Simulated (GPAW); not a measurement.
**GaAs (P6_3mc): changed settings of a GW run in GPAW**

What do changed inputs do to GW on GaAs (P6_3mc)?

Program: GPAW 26.7.0. Level of theory: LDA and many-body steps on it, plane waves. Results are calculated unless marked as measured.

## (1) The starting structure

The structure is hexagonal, space group P6_3mc (No. 186). The conventional cell has a = 3.994 Å, b = 3.994 Å, c = 6.586 Å, α = 90.00°, β = 90.00°, γ = 120.00°. Nearest to Ga lie 4 As at 2.45 to 2.46 Å. Nearest to As lie 4 Ga at 2.45 to 2.46 Å. Farther neighbours are not listed.

Coordinates:

```xyz
4
Lattice="3.9936 0.0000 0.0000 -1.9968 3.4586 0.0000 0.0000 0.0000 6.5861" Properties=species:S:1:pos:R:3 pbc="T T T"
Ga    0.0000    2.3057    6.5861
Ga    1.9968    1.1529    3.2931
As    0.0000    2.3057    2.4633
As    1.9968    1.1529    5.7564
```

The cell and positions are those that the Materials Project relaxed with its own functionals (PBE, PBE+U or r2SCAN), kept fixed. This is not the form that GaAs usually takes at ambient conditions.

## (2) Base

This step: GPAW 26.7.0; G0W0 on LDA, plane waves, PAW.

G0W0 replaces the xc potential by the self-energy, built once from these orbitals. Only a window of levels is corrected, while the sums run over the empty bands that the input names.

The input, run.py:

```python
import json
import numpy as np
from gpaw.mpi import world
from gpaw.response.g0w0 import G0W0

gw = G0W0('full.gpw',
    filename='gw',
    kpts=[0],
    bands=(6, 10),
    ecut=100,
    nbands=206,
    integrate_gamma='WS',
    mpa={'npoles': 4, 'wrange': [0, 40], 'varpi': 20.0, 'eta0': 0.01, 'eta_rest': 1.0, 'alpha': 1})
gw.calculate()
res = {mode: {k: v for k, v in r.items() if k != 'sigma_eskwn'}
       for mode, r in gw.all_results.items()}

if world.rank == 0:
    with open('result.json', 'w') as f:
        json.dump(res, f, default=lambda x: x.tolist())
```

On the command line:

```
> mpirun -n 4 gpaw python run.py
```

Numbers of over 12 decimals in the logs are rounded to 6 here.

What it wrote:

```text
Using integrator: PointIntegrator
FrequencyGridDescriptor(from 0.000+0.010j to 40.000+20.000j eV, 8 points)
Nonperiodic BCs:  [False False False]
Using integrator: PointIntegrator
FrequencyGridDescriptor(from 0.000+0.010j to 40.000+20.000j eV, 8 points)
Nonperiodic BCs:  [False False False]
  ___  _ _ _
 |   || | | |
 | | || | | |
 |__ ||_____|
 |___|

BZ k-points: Symmetries present (total): 6

  [... matrices ...]
18 k-points: 3 x 3 x 2 Monkhorst-Pack grid + [0.000000,0.000000,1/4]
6 k-points in the irreducible part of the Brillouin zone
       k-points in crystal coordinates                weights
   0:     0.00000000    0.00000000    0.00000000          1/18
   1:     0.00000000    0.00000000    0.50000000          1/18
   2:     0.33333333    0.00000000    0.00000000          6/18
   3:     0.33333333    0.00000000    0.50000000          6/18
   4:     0.33333333    0.33333333    0.00000000          2/18
   5:     0.33333333    0.33333333    0.50000000          2/18

Distributing spins, k-points and bands (1 x 1 x 4) over 4 processes
Number of blocks: 1

Quasi particle states:
k-points (IBZ indices): [0]
Band range: (6, 10)
  [... matrices ...]
Computational parameters:
Plane wave cut-off: 100 eV
Number of bands: 206
Coulomb cutoff: None
Broadening: 0.1 eV

fxc modes: GW
Kernel: RPA
Using multipole approximation:
  Number of poles: 4
  Energy range: Re(E[-1]) = 1.470 Hartree
  Imaginary range: Im(E[-1]) = 0.735 Hartree
  Imaginary shift: Im(E[1]) = 0.037 Hartree
  Imaginary Origin shift: Im(E[0])= 0.000 Hartree
Summing all q:

Calculating screened Coulomb potential
No Coulomb truncation
FrequencyGridDescriptor(from 0.000+0.010j to 40.000+20.000j eV, 8 points)
Removing empty qpoint cache files...

Calculating chi0 body with:
    Ground state adapter containing:
    Number of spins: 1
    Number of kpoints: 18
    Number of irreducible kpoints: 6
    Number of completely occupied states: 8
    Number of partially occupied states: 8
    Occupied states memory: 1.708984375 M / cpu

    Linear response parametrization:
    q_c: [0.0, 0.0, 0.0]
    Number of frequency points: 8
    Planewave cutoff: 100.0
    Number of bands: 206
    Number of planewaves: 209
    Broadening (eta): 1e-06
    comm.size: 4
    kncomm.size: 4
    blockcomm.size: 1

    Memory estimate of potentially large arrays:
        chi0_wGG: 5.332153 M / cpu
Integrating chi0 body.

Symmetries of q_c:
    Direct symmetries (Uq -> q): 6
    Indirect symmetries (TUq -> q): 6
In total 12 allowed symmetries.

  [... matrices ...]
6 groups of equivalent kpoints. 66.666667% reduction.

Integral kind: response function
Integrating chi0 head and wings.

Symmetries of q_c:
    Direct symmetries (Uq -> q): 6
    Indirect symmetries (TUq -> q): 6
In total 12 allowed symmetries.

  [... matrices ...]
6 groups of equivalent kpoints. 66.666667% reduction.

Integral kind: response function wings

Calculating chi0 body with:
    Ground state adapter containing:
    Number of spins: 1
    Number of kpoints: 18
    Number of irreducible kpoints: 6
    Number of completely occupied states: 8
    Number of partially occupied states: 8
    Occupied states memory: 1.708984375 M / cpu

[... the further q-points ...]

Results:
f:      Occupation numbers
eps:     KS-eigenvalues [eV]
vxc:     KS vxc [eV]
exx:     Exact exchange [eV]
sigma:   Self-energies [eV]
dsigma:  Self-energy derivatives
Z:       Renormalization factors
qp:      QP-energies [eV]

k-point 0 (0): (0.000, 0.000, 0.000)                GW
band       f     eps     vxc     exx   sigma  dsigma       Z      qp
                                                                   GW
   6   1.000   4.644 -15.253 -16.772   1.356  -0.296   0.772   4.518
   7   1.000   4.644 -15.253 -16.772   1.356  -0.296   0.772   4.518
   8   0.000   4.956 -16.677 -11.890  -3.349  -0.279   0.782   6.080
   9   0.000   5.239 -13.847  -9.165  -3.664  -0.278   0.782   6.035
```

It took 29 s on 4 MPI ranks of Arm Neoverse V2, shared host; peak memory 1.3 GiB; 1.9 min of CPU time.

Numbers from this step:

| Item | Value |
| --- | --- |
| G0W0 gap on the points computed | 1.517 eV |
| least direct G0W0 gap on the computed points | 1.517 eV |
| Z at the valence top | 0.7717 |
| Z at the conduction bottom | 0.7825 |
| starting gap on the mesh | 0.3115 eV |
| k of the valence top | 0, 0, 0 |
| k of the conduction bottom | 0, 0, 0 |

The gap on the mesh goes from 0.31 eV to 1.52 eV, a correction of +1.21 eV.

## (3) Number of poles

Changes to run.py since step 2:

```diff
@@ -12,3 +12,3 @@
     integrate_gamma='WS',
-    mpa={'npoles': 4, 'wrange': [0, 40], 'varpi': 20.0, 'eta0': 0.01, 'eta_rest': 1.0, 'alpha': 1})
+    mpa={'npoles': 2, 'wrange': [0, 30], 'varpi': 20.0, 'eta0': 0.01, 'eta_rest': 1.0, 'alpha': 1})
 gw.calculate()
```

On the command line:

```
> mpirun -n 4 gpaw python run.py
```

What it wrote:

```text
Using integrator: PointIntegrator
FrequencyGridDescriptor(from 0.000+0.010j to 30.000+20.000j eV, 4 points)
Nonperiodic BCs:  [False False False]
Using integrator: PointIntegrator
FrequencyGridDescriptor(from 0.000+0.010j to 30.000+20.000j eV, 4 points)
Nonperiodic BCs:  [False False False]
  ___  _ _ _
 |   || | | |
 | | || | | |
 |__ ||_____|
 |___|

BZ k-points: Symmetries present (total): 6

  [... matrices ...]
18 k-points: 3 x 3 x 2 Monkhorst-Pack grid + [0.000000,0.000000,1/4]
6 k-points in the irreducible part of the Brillouin zone
       k-points in crystal coordinates                weights
   0:     0.00000000    0.00000000    0.00000000          1/18
   1:     0.00000000    0.00000000    0.50000000          1/18
   2:     0.33333333    0.00000000    0.00000000          6/18
   3:     0.33333333    0.00000000    0.50000000          6/18
   4:     0.33333333    0.33333333    0.00000000          2/18
   5:     0.33333333    0.33333333    0.50000000          2/18

Distributing spins, k-points and bands (1 x 1 x 4) over 4 processes
Number of blocks: 1

Quasi particle states:
k-points (IBZ indices): [0]
Band range: (6, 10)
  [... matrices ...]
Computational parameters:
Plane wave cut-off: 100 eV
Number of bands: 206
Coulomb cutoff: None
Broadening: 0.1 eV

fxc modes: GW
Kernel: RPA
Using multipole approximation:
  Number of poles: 2
  Energy range: Re(E[-1]) = 1.102 Hartree
  Imaginary range: Im(E[-1]) = 0.735 Hartree
  Imaginary shift: Im(E[1]) = 0.037 Hartree
  Imaginary Origin shift: Im(E[0])= 0.000 Hartree
Summing all q:

Calculating screened Coulomb potential
No Coulomb truncation
FrequencyGridDescriptor(from 0.000+0.010j to 30.000+20.000j eV, 4 points)
Removing empty qpoint cache files...

Calculating chi0 body with:
    Ground state adapter containing:
    Number of spins: 1
    Number of kpoints: 18
    Number of irreducible kpoints: 6
    Number of completely occupied states: 8
    Number of partially occupied states: 8
    Occupied states memory: 1.708984375 M / cpu

    Linear response parametrization:
    q_c: [0.0, 0.0, 0.0]
    Number of frequency points: 4
    Planewave cutoff: 100.0
    Number of bands: 206
    Number of planewaves: 209
    Broadening (eta): 1e-06
    comm.size: 4
    kncomm.size: 4
    blockcomm.size: 1

    Memory estimate of potentially large arrays:
        chi0_wGG: 2.666077 M / cpu
Integrating chi0 body.

Symmetries of q_c:
    Direct symmetries (Uq -> q): 6
    Indirect symmetries (TUq -> q): 6
In total 12 allowed symmetries.

  [... matrices ...]
6 groups of equivalent kpoints. 66.666667% reduction.

Integral kind: response function
Integrating chi0 head and wings.

Symmetries of q_c:
    Direct symmetries (Uq -> q): 6
    Indirect symmetries (TUq -> q): 6
In total 12 allowed symmetries.

  [... matrices ...]
6 groups of equivalent kpoints. 66.666667% reduction.

Integral kind: response function wings

Calculating chi0 body with:
    Ground state adapter containing:
    Number of spins: 1
    Number of kpoints: 18
    Number of irreducible kpoints: 6
    Number of completely occupied states: 8
    Number of partially occupied states: 8
    Occupied states memory: 1.708984375 M / cpu

[... the further q-points ...]

Results:
f:      Occupation numbers
eps:     KS-eigenvalues [eV]
vxc:     KS vxc [eV]
exx:     Exact exchange [eV]
sigma:   Self-energies [eV]
dsigma:  Self-energy derivatives
Z:       Renormalization factors
qp:      QP-energies [eV]

k-point 0 (0): (0.000, 0.000, 0.000)                GW
band       f     eps     vxc     exx   sigma  dsigma       Z      qp
                                                                   GW
   6   1.000   4.644 -15.253 -16.772   1.415  -0.283   0.779   4.563
   7   1.000   4.644 -15.253 -16.772   1.415  -0.283   0.779   4.563
   8   0.000   4.956 -16.677 -11.890  -3.325  -0.270   0.787   6.106
   9   0.000   5.239 -13.847  -9.165  -3.653  -0.266   0.790   6.051
```

It took 19 s on 4 MPI ranks; peak memory 1.3 GiB; 75 s of CPU time.

Numbers from this step:

| Property | Result |
| --- | --- |
| G0W0 gap on the points computed | 1.487 eV |
| least direct G0W0 gap on the computed points | 1.487 eV |
| Z at the valence top | 0.7791 |
| Z at the conduction bottom | 0.7896 |
| starting gap on the mesh | 0.3115 eV |
| k of the valence top | 0, 0, 0 |
| k of the conduction bottom | 0, 0, 0 |

Against G0W0 in GPAW (3×3×2 mesh, 206 bands, screening to 100 eV, multipole), the gap moves by −0.029 eV.

## (4) The runs together

Times are wall times on 4 MPI ranks of Arm Neoverse V2, shared host, good to a factor of about two.

| run | mesh | bands | screening cutoff (eV) | DFT gap (eV) | gap on the mesh (eV) | direct (eV) | time |
| --- | --- | --- | --- | --- | --- | --- | --- |
| base | 3×3×2 | 206 | 100 | 0.312 | 1.517 | 1.517 | 29 s |
| number of poles | 3×3×2 | 206 | 100 | 0.312 | 1.487 | 1.487 | 19 s |

## (5) Outcome

```
base            : 1.517 eV
number of poles : 1.487 eV
known limits    : not at the basis limit; no spin-orbit coupling; coarse k mesh
```

In words: Number of poles: −0.029 eV against base. Bands and cutoff are finite, so the gap is not at the basis limit. The miss can reach some tenths of an eV and take either sign; the mesh is an error of its own. These stock PAW sets were not made for GW; the filled d or f shell of As and Ga lies in the frozen core, which bears on start and correction. In the G0W0 runs levels were corrected at 1 k point alone, so a gap called «on the mesh» is the least over those, and an edge elsewhere would be missed. The 3×3×2 mesh is coarse for this cell, which bears on the long-range parts of exchange and screening. The many-body steps are scalar-relativistic: spin-orbit coupling is not in them.

[Paths, hosts, dates, memory and timing lines, banners, echoed tables and standing remarks are left out of the program output.]

[Logs are printed without paths, hosts, clocks, repeated set-up lines and the standing remarks that a program may print on its own settings, such as how far it seeks lower states.]

[Runs of the session that timed out or met a known fault of the program may be left out.]

[Hosts, paths, dates, database ids (printed as entryN), source tags and the programs' standing remarks are cut or masked in the printed files.]
